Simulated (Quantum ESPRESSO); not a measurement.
Records of electronic-structure calculations.

### BN (P6_3/mmc): from the cell to the phonon bands

The structure is hexagonal, space group P6_3/mmc (No. 194). Conventional cell: a = 2.489 Å, b = 2.489 Å, c = 6.481 Å, α = 90.00°, β = 90.00°, γ = 120.00°. B has 3 N at 1.44 Å nearest. Nearest to N lie 3 B at 1.44 Å. Farther neighbours and most contacts between anions are not listed.

```xyz
4
Lattice="2.4891 0.0000 0.0000 -1.2445 2.1556 0.0000 0.0000 0.0000 6.4808" Properties=species:S:1:pos:R:3 pbc="T T T"
B     0.0000    1.4371    1.6202
B     1.2445    0.7185    4.8606
N     0.0000    1.4371    4.8606
N     1.2445    0.7185    1.6202
```

```yaml
method: DFT LDA, scalar-relativistic, plane waves, PseudoDojo norm-conserving pseudopotentials
program: Quantum ESPRESSO 7.5
settings_of_one_run: cutoff 84 Ry, 12×12×4 k-mesh, fixed occupations, response threshold 1.00e-18, field response on, 2×2×2 q-mesh
notes: The database entry behind the starting cell differs from later determinations by our own check (about 0.3 % short, minor phase). These are harmonic frequencies at zero temperature: anharmonic shifts and linewidths and thermal expansion are left out. The q mesh stands for a supercell only 5.0 Å across, so branches between the solved wavevectors are rough.
space_group_after_relaxation: P6_3/mmc
volume_per_atom: 8.69 Å³
gap_on_the_k_mesh: 4.09 eV
highest_optical_zone_centre_mode_no_lo_to_term: 1386 cm⁻¹
lowest_optical_zone_centre_mode: 50.6 cm⁻¹
highest_mode_moved_by_the_lo_to_term: 1618 cm⁻¹
mean_high_frequency_dielectric_constant: 4.18
largest_born_charge_in_size_third_of_the_trace: 2.07 e
mean_static_dielectric_constant: 5.53
q_mesh: 2×2×2
lowest_mode_on_the_q_mesh_acoustic_ones_at_the_zone_centre_apart: 35.7 cm⁻¹
imaginary_modes_on_the_q_mesh: none
```

BN (P6_3/mmc) is dynamically stable on the 2×2×2 mesh; its spectrum reaches 1618 cm⁻¹. At the LDA level the optical modes of BN (P6_3/mmc) at the zone centre (no LO-TO term) run from 51 to 1386 cm⁻¹.

Wall times in the study that this comes from, which may hold more runs than are used here (LDA, BN, 4 atoms), on shared hosts:

| program | run | k-mesh | cutoff | q-mesh | hardware | runs | wall time |
| --- | --- | --- | --- | --- | --- | --- | --- |
| Quantum ESPRESSO's pw.x | SCF | 9×9×4 | 84 Ry | – | 4 MPI ranks of Arm Neoverse V1 | 1 | 7 s |
| Quantum ESPRESSO's pw.x | cell relaxation | 12×12×4 | 101 Ry | – | 4 MPI ranks of Arm Neoverse V1 | 1 | 1.8 min |
| Quantum ESPRESSO's pw.x | SCF | 12×12×4 | 84 Ry | – | 4 MPI ranks of Arm Neoverse V1 | 1 | 14 s |
| Quantum ESPRESSO's ph.x | phonons by linear response | 12×12×4 | 84 Ry | 2×2×2 | 4 MPI ranks of Arm Neoverse V1 | 1 | 22 min |
| Quantum ESPRESSO's q2r.x | real-space force constants | 12×12×4 | 84 Ry | 2×2×2 | 1 thread of Arm Neoverse V1 | 1 | 0.48 s |
| Quantum ESPRESSO's matdyn.x | phonon dispersion | 12×12×4 | 84 Ry | 2×2×2 | 1 thread of Arm Neoverse V1 | 2 | 0.54 to 0.56 s each |
| Quantum ESPRESSO's matdyn.x | phonon density of states | 12×12×4 | 84 Ry | 2×2×2 | 1 thread of Arm Neoverse V1 | 1 | 43 s |
| Quantum ESPRESSO's dynmat.x | zone-centre modes, IR and Raman | 12×12×4 | 84 Ry | – | 1 thread of Arm Neoverse V1 | 4 | 0.48 to 0.49 s each |
| Quantum ESPRESSO's dynmat.x | zone-centre modes, IR and Raman (altered settings) | 12×12×4 | 84 Ry | – | 1 thread of Arm Neoverse V1 | 1 | 0.48 s |

Each time is that of one step. Some steps read the files of earlier runs, which need not all be listed here.

[Host names and launcher messages were left out of these logs when they were recorded.]

[Logs are printed without paths, hosts, clocks, repeated set-up lines and the standing remarks that a program may print on its own settings, such as how far it seeks lower states.]

[Hosts, paths, dates, database ids (printed as entryN), source tags and the programs' standing remarks are cut or masked in the printed files.]
